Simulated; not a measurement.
# CaTl (Pm-3m): heat capacity C_V against temperature, fitted and tested on a withheld row

System: CaTl (Pm-3m), 1 Ca and 1 Tl in the cell. Cell as run: a = 3.819, b = 3.819, c = 3.819 Å, angles 90.0, 90.0, 90.0°, 2 atoms. From the study “CaTl (Pm-3m): from the cell to its phonons”.

Method: DFT PBEsol, scalar-relativistic, plane waves, PAW; PAW set soft_1. Settings shared by all rows: cutoff 420 eV, 12×12×12 k-mesh, 4×4×4 q-mesh, Methfessel-Paxton occupations, smearing width 0.2 eV, PAW set soft 1. The phonon runs are without spin polarisation, although the cell has an odd electron count. Spin-orbit coupling is left out, which can matter for the heavy elements here. These are harmonic frequencies at zero temperature: anharmonic shifts, linewidths and thermal expansion are left out.

Harmonic thermodynamic functions per atom, from the density of states. Interpolated from a 4×4×4 q mesh.

The table, with one value held back:

```
temperature (K)  heat capacity C_V (J/mol-atom/K)
              0                              0.00
             50                             13.97
            100                             20.56
            200                             23.66
            300                             24.36
            400                             24.61
            500                             24.73
            600                             24.79
            700                             24.83
            800                             24.86
            900                             24.87
           1000                                 ?
```

**Question.** What heat capacity C_V should the row at temperature = 1000 K hold? Fit a suitable law to the other rows.

**Law.** At high temperature the harmonic heat capacity approaches 3R as C_V = 3R (1 − Θ²/20T² + b/T⁴), a parabola in 1/T², with Θ the second-moment Debye temperature. Only rows above 0.85 × 3R are used. In symbols, C_V = c0 + c1 w + c2 w², w = 10⁴/T², with heat capacity C_V in J/mol-atom/K.

**Fit.** Least squares on 8 rows gives c0 = 24.938, c1 = -5.2747 and c2 = 0.65129.

```
temperature (K)         w  computed     fit  computed − fit
            200      0.25     23.66  23.660           0.000
            300   0.11111     24.36  24.360           0.000
            400    0.0625     24.61  24.611          -0.001
            500      0.04     24.73  24.728           0.002
            600  0.027778     24.79  24.792          -0.002
            700  0.020408     24.83  24.831          -0.001
            800  0.015625     24.86  24.856           0.004
            900  0.012346     24.87  24.873          -0.003
```

The intercept, 24.94, stands against 3R = 24.94 J/(mol K). From the linear term, Θ = √(−20 × 10⁴ c1 / c0) = 206 K.

**Prediction.** At temperature = 1000 K, w = 0.01, so the law predicts 24.885 J/mol-atom/K. The computed value is 24.89 J/mol-atom/K, within one unit of its last digit of the prediction. The row lies beyond the fitted rows, so this is an extrapolation. The miss is of the size of the rounding of the printed values.

Measured cost: 4 min on 4 threads of Intel Xeon Platinum 8488C (Sapphire Rapids), shared host (DFPT phonons, PBEsol, CaTl, 2 atoms, k-mesh 12×12×12, cutoff 420 eV, q-mesh 4×4×4).

[Logs are printed without paths, hosts, clocks, repeated set-up lines and the standing remarks that a program may print on its own settings, such as how far it seeks lower states.]

[Hosts, paths, dates, database ids (printed as entryN), source tags and the programs' standing remarks are cut or masked in the printed files.]
